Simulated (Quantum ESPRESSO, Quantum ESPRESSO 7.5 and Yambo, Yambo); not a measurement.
**Beyond one shot: KBr (Fm-3m)**

Wanted: G0W0 and self-consistent gaps of KBr (Fm-3m).

Calculated with Quantum ESPRESSO 7.5 and Yambo 5.3.0; PBE and many-body steps on it, plane waves.

Report form: the programs' logs are mostly left out.

## Step 1: Starting point

The structure is cubic, space group Fm-3m (No. 225). The conventional cell has a = 6.600 Å, b = 6.600 Å, c = 6.600 Å, α = 90.00°, β = 90.00°, γ = 90.00°. Nearest to K lie 6 Br at 3.30 Å. Nearest to Br lie 6 K at 3.30 Å. Farther neighbours and most contacts between anions are not listed.

As a file:

```cif
data_structure
_symmetry_space_group_name_H-M 'P 1'
_symmetry_Int_Tables_number 1
_cell_length_a 4.6669
_cell_length_b 4.6669
_cell_length_c 4.6669
_cell_angle_alpha 60.000
_cell_angle_beta 60.000
_cell_angle_gamma 60.000
_cell_volume 71.87
loop_
_atom_site_label
_atom_site_type_symbol
_atom_site_fract_x
_atom_site_fract_y
_atom_site_fract_z
_atom_site_occupancy
K1 K 0.00000 0.00000 0.00000 1
Br2 Br 0.50000 0.50000 0.50000 1
```

The cell and positions come from the Crystallography Open Database and are kept as given unless a step says otherwise.

## Step 2: Empty states on the mesh, 4×4×4 mesh, 119 bands

This step: Quantum ESPRESSO 7.5; DFT, PBE, plane waves, norm-conserving pseudopotentials.

The sums over transitions need many empty states on a uniform mesh; this step solves for them.

The input, pw.in:

```
&control
  calculation = 'nscf'
  prefix = 'x'
  outdir = 'o'
  pseudo_dir = 'pseudo'
/
&system
  ibrav = 0
  nat = 2
  ntyp = 2
  ecutwfc = 76.0
  nbnd = 119
  force_symmorphic = .true.
/
&electrons
  conv_thr = 1e-9
  electron_maxstep = 80
  diago_full_acc = .true.
  diago_thr_init = 5e-6
/
ATOMIC_SPECIES
  K 39.098 K.upf
  Br 79.904 Br.upf
CELL_PARAMETERS angstrom
  0.0000000000 3.3000000000 3.3000000000
  3.3000000000 0.0000000000 3.3000000000
  3.3000000000 3.3000000000 0.0000000000
ATOMIC_POSITIONS crystal
  K 0.0000000000 0.0000000000 0.0000000000
  Br 0.5000000000 0.5000000000 0.5000000000
K_POINTS automatic
  4 4 4 0 0 0
```

The run is started by

```console
OMP_NUM_THREADS=1 mpirun -n 4 pw.x -nk 4 -in pw.in > pw.out
```

Elapsed: 12 s, on 4 MPI ranks of Arm Neoverse V1, shared host; peak memory 0.44 GiB; 49 s of CPU time.

This step gave:

```yaml
gap: 4.436 eV
k_of_the_valence_top: 0, 0, 0
k_of_the_conduction_bottom: 0, 0, 0
least_direct_gap: 4.436 eV
k_points_computed: 8
lowest_point_of_the_top_converged_band_above_the_valence_top: 68.0621 eV
```

On this mesh the gap is 4.436 eV.

The density comes from a self-consistent run that is not shown.

## Step 3: Conversion and set-up

This step: Yambo 5.3.0; conversion and set-up on PBE, plane waves, norm-conserving pseudopotentials.

The states are converted to the many-body program's format and the q mesh is built.

The run is started by

```console
(cd o/x.save; p2y > p2y.log; mv SAVE ../..); yambo > setup.log
```

## Step 4: G0W0

Now the one-shot GW correction: screening in the RPA, then the self-energy of the levels asked for.

This step: G0W0 on PBE, plane waves, norm-conserving pseudopotentials.

The input, gw1.in:

```
HF_and_locXC
gw0
dyson
ppa
em1d
rim_cut
RandQpts= 1000000
RandGvec= 1 RL
EXXRLvcs= 76 Ry
VXCRLvcs= 304 Ry
Chimod= "HARTREE"
% BndsRnXp
 1 | 119 |
%
NGsBlkXp= 11 Ry
% LongDrXp
 1 | 1 | 1 |
%
% GbndRnge
 1 | 119 |
%
DysSolver= "n"
ExtendOut
PPAPntXp= 27.21138 eV
% QPkrange
 1 | 1 | 12 | 15 |
%
```

The run is started by

```console
OMP_NUM_THREADS=1 mpirun -n 4 yambo -F gw1.in -J gw1 -C gw1 > gw1.log
```

This step gave:

```
G0W0 gap on the points computed              : 7.656 eV
starting gap on the mesh                     : 4.436 eV
k of the valence top                         : 0, 0, 0
k of the conduction bottom                   : 0, 0, 0
least direct G0W0 gap on the computed points : 7.656 eV
Z at the valence top                         : 0.8291
Z at the conduction bottom                   : 0.8740
```

The gap on the mesh goes from 4.44 eV to 7.66 eV, a correction of +3.22 eV.

## Step 5: evGW0, cycle 1

This step: evGW0 on PBE, plane waves, norm-conserving pseudopotentials.

gw3.in, as its differences from gw1.in of step 4:

```diff
@@ -25,3 +25,4 @@
 % QPkrange
- 1 | 1 | 12 | 15 |
+ 1 | 8 | 9 | 17 |
 %
+GfnQPdb= "E < ./gw2/ndb.QP"
```

The run is started by

```console
OMP_NUM_THREADS=1 mpirun -n 4 yambo -F gw3.in -J gw3,gw1_W -C gw3 > gw3.log
```

This step gave:

- quasiparticle gap on the mesh: 7.907 eV
- gap of the density functional on the mesh: 4.436 eV
- k of the valence top: 0, 0, 0
- k of the conduction bottom: 0, 0, 0
- least direct quasiparticle gap on the computed points: 7.907 eV
- Z at the valence top: 0.8364
- Z at the conduction bottom: 0.9006

Against G0W0 in Yambo (4×4×4 mesh, 119 bands, screening to 149.7 eV, Godby-Needs plasmon pole), the gap moves by +0.251 eV.

The program's own table gives 8.227 eV, which is too large where the input levels are shifted: this version takes Σc at the unshifted level E₀, yet steps from the shifted one. The value above is the Newton step from E₀, E₀ + Z(Σc + Σx − Vxc), rebuilt from the printed columns.

## Step 6: evGW0, cycle 2

The corrected levels of the last cycle go back in.

gw4.in, as its differences from gw3.in of step 5:

```diff
@@ -27,2 +27,2 @@
 %
-GfnQPdb= "E < ./gw2/ndb.QP"
+GfnQPdb= "E < ./gw3_fix/ndb.QP"
```

The run is started by

```console
OMP_NUM_THREADS=1 mpirun -n 4 yambo -F gw4.in -J gw4,gw1_W -C gw4 > gw4.log
```

This step gave:

| Quantity | Value |
| --- | --- |
| quasiparticle gap on the mesh | 7.927 eV |
| gap of the density functional on the mesh | 4.436 eV |
| k of the valence top | 0, 0, 0 |
| k of the conduction bottom | 0, 0, 0 |
| least direct quasiparticle gap on the computed points | 7.927 eV |

Against the cycle before, the gap moves by +0.020 eV.

The program's own table gives 8.265 eV, which is too large where the input levels are shifted: this version takes Σc at the unshifted level E₀, yet steps from the shifted one. The value above is the Newton step from E₀, E₀ + Z(Σc + Σx − Vxc), rebuilt from the printed columns.

## Step 7: evGW0, cycle 3

gw5.in, as its differences from gw4.in of step 6:

```diff
@@ -27,2 +27,2 @@
 %
-GfnQPdb= "E < ./gw3_fix/ndb.QP"
+GfnQPdb= "E < ./gw4_fix/ndb.QP"
```

The run is started by

```console
OMP_NUM_THREADS=1 mpirun -n 4 yambo -F gw5.in -J gw5,gw1_W -C gw5 > gw5.log
```

Numbers from this step:

| Quantity | Value |
| --- | --- |
| quasiparticle gap on the mesh | 7.929 eV |
| gap of the density functional on the mesh | 4.436 eV |
| k of the valence top | 0, 0, 0 |
| k of the conduction bottom | 0, 0, 0 |
| least direct quasiparticle gap on the computed points | 7.929 eV |

Against the cycle before, the gap moves by +0.002 eV.

The program's own table gives 8.268 eV, which is too large where the input levels are shifted: this version takes Σc at the unshifted level E₀, yet steps from the shifted one. The value above is the Newton step from E₀, E₀ + Z(Σc + Σx − Vxc), rebuilt from the printed columns.

## Step 8: evGW, cycle 1

This step: evGW on PBE, plane waves, norm-conserving pseudopotentials.

gw6.in, as its differences from gw5.in of step 7:

```diff
@@ -27,2 +27,3 @@
 %
-GfnQPdb= "E < ./gw4_fix/ndb.QP"
+GfnQPdb= "E < ./gw2/ndb.QP"
+XfnQPdb= "E < ./gw2/ndb.QP"
```

The run is started by

```console
OMP_NUM_THREADS=1 mpirun -n 4 yambo -F gw6.in -J gw6 -C gw6 > gw6.log
```

This step gave:

```yaml
quasiparticle_gap_on_the_mesh: 8.590 eV
gap_of_the_density_functional_on_the_mesh: 4.436 eV
k_of_the_valence_top: 0, 0, 0
k_of_the_conduction_bottom: 0, 0, 0
least_direct_quasiparticle_gap_on_the_computed_points: 8.590 eV
```

Against G0W0 in Yambo (4×4×4 mesh, 119 bands, screening to 149.7 eV, Godby-Needs plasmon pole), the gap moves by +0.934 eV.

The program's own table gives 8.840 eV, which is too large where the input levels are shifted: this version takes Σc at the unshifted level E₀, yet steps from the shifted one. The value above is the Newton step from E₀, E₀ + Z(Σc + Σx − Vxc), rebuilt from the printed columns.

## Step 9: evGW, cycle 2

gw7.in, as its differences from gw6.in of step 8:

```diff
@@ -27,3 +27,3 @@
 %
-GfnQPdb= "E < ./gw2/ndb.QP"
-XfnQPdb= "E < ./gw2/ndb.QP"
+GfnQPdb= "E < ./gw6_fix/ndb.QP"
+XfnQPdb= "E < ./gw6_fix/ndb.QP"
```

The run is started by

```console
OMP_NUM_THREADS=1 mpirun -n 4 yambo -F gw7.in -J gw7 -C gw7 > gw7.log
```

This step gave:

```yaml
quasiparticle_gap_on_the_mesh: 8.806 eV
gap_of_the_density_functional_on_the_mesh: 4.436 eV
k_of_the_valence_top: 0, 0, 0
k_of_the_conduction_bottom: 0, 0, 0
least_direct_quasiparticle_gap_on_the_computed_points: 8.806 eV
```

Against the cycle before, the gap moves by +0.216 eV.

The program's own table gives 9.092 eV, which is too large where the input levels are shifted: this version takes Σc at the unshifted level E₀, yet steps from the shifted one. The value above is the Newton step from E₀, E₀ + Z(Σc + Σx − Vxc), rebuilt from the printed columns.

## Step 10: evGW, cycle 3

gw8.in, as its differences from gw7.in of step 9:

```diff
@@ -27,3 +27,3 @@
 %
-GfnQPdb= "E < ./gw6_fix/ndb.QP"
-XfnQPdb= "E < ./gw6_fix/ndb.QP"
+GfnQPdb= "E < ./gw7_fix/ndb.QP"
+XfnQPdb= "E < ./gw7_fix/ndb.QP"
```

The run is started by

```console
OMP_NUM_THREADS=1 mpirun -n 4 yambo -F gw8.in -J gw8 -C gw8 > gw8.log
```

This step gave:

```yaml
quasiparticle_gap_on_the_mesh: 8.851 eV
gap_of_the_density_functional_on_the_mesh: 4.436 eV
k_of_the_valence_top: 0, 0, 0
k_of_the_conduction_bottom: 0, 0, 0
least_direct_quasiparticle_gap_on_the_computed_points: 8.851 eV
```

Against the cycle before, the gap moves by +0.044 eV.

The program's own table gives 9.144 eV, which is too large where the input levels are shifted: this version takes Σc at the unshifted level E₀, yet steps from the shifted one. The value above is the Newton step from E₀, E₀ + Z(Σc + Σx − Vxc), rebuilt from the printed columns.

## Step 11: evGW, cycle 4

gw9.in, as its differences from gw8.in of step 10:

```diff
@@ -27,3 +27,3 @@
 %
-GfnQPdb= "E < ./gw7_fix/ndb.QP"
-XfnQPdb= "E < ./gw7_fix/ndb.QP"
+GfnQPdb= "E < ./gw8_fix/ndb.QP"
+XfnQPdb= "E < ./gw8_fix/ndb.QP"
```

The run is started by

```console
OMP_NUM_THREADS=1 mpirun -n 4 yambo -F gw9.in -J gw9 -C gw9 > gw9.log
```

This step gave:

* quasiparticle gap on the mesh: 8.860 eV
* gap of the density functional on the mesh: 4.436 eV
* k of the valence top: 0, 0, 0
* k of the conduction bottom: 0, 0, 0
* least direct quasiparticle gap on the computed points: 8.860 eV

Against the cycle before, the gap moves by +0.010 eV.

The program's own table gives 9.155 eV, which is too large where the input levels are shifted: this version takes Σc at the unshifted level E₀, yet steps from the shifted one. The value above is the Newton step from E₀, E₀ + Z(Σc + Σx − Vxc), rebuilt from the printed columns.

## Step 12: The runs together

| run | mesh | bands | screening cutoff (eV) | DFT gap (eV) | gap on the mesh (eV) | direct (eV) |
| --- | --- | --- | --- | --- | --- | --- |
| G0W0 | 4×4×4 | 119 | 149.7 | 4.436 | 7.656 | 7.656 |
| evGW0, cycle 1 | 4×4×4 | 119 | 149.7 | 4.436 | 7.907 | 7.907 |
| evGW0, cycle 2 | 4×4×4 | 119 | 149.7 | 4.436 | 7.927 | 7.927 |
| evGW0, cycle 3 | 4×4×4 | 119 | 149.7 | 4.436 | 7.929 | 7.929 |
| evGW, cycle 1 | 4×4×4 | 119 | 149.7 | 4.436 | 8.590 | 8.590 |
| evGW, cycle 2 | 4×4×4 | 119 | 149.7 | 4.436 | 8.806 | 8.806 |
| evGW, cycle 3 | 4×4×4 | 119 | 149.7 | 4.436 | 8.851 | 8.851 |
| evGW, cycle 4 | 4×4×4 | 119 | 149.7 | 4.436 | 8.860 | 8.860 |

## Step 13: Outcome

```yaml
g0w0: 7.656 eV
evgw0_cycle_1: 7.907 eV
evgw0_cycle_2: 7.927 eV
evgw0_cycle_3: 7.929 eV
evgw_cycle_1: 8.590 eV
evgw_cycle_2: 8.806 eV
evgw_cycle_3: 8.851 eV
evgw_cycle_4: 8.860 eV
known_limits: not at the basis limit; no spin-orbit coupling
```

evGW0 ends at 7.93 eV, +0.27 eV from G0W0, after 3 cycles; the last moved the gap by 0.002 eV. evGW ends at 8.86 eV, +1.20 eV from G0W0, after 4 cycles; the last moved the gap by 0.010 eV. Bands and cutoff are finite, so the gap is not at the basis limit. The miss can reach some tenths of an eV and take either sign; the mesh is an error of its own. The many-body steps are scalar-relativistic: spin-orbit coupling is not in them.

[Paths, hosts, dates, memory and timing lines, banners, echoed tables and standing remarks are left out of the program output.]

[Logs are printed without paths, hosts, clocks, repeated set-up lines and the standing remarks that a program may print on its own settings, such as how far it seeks lower states.]

[Runs of the session that timed out or met a known fault of the program may be left out.]

[Hosts, paths, dates, database ids (printed as entryN), source tags and the programs' standing remarks are cut or masked in the printed files.]
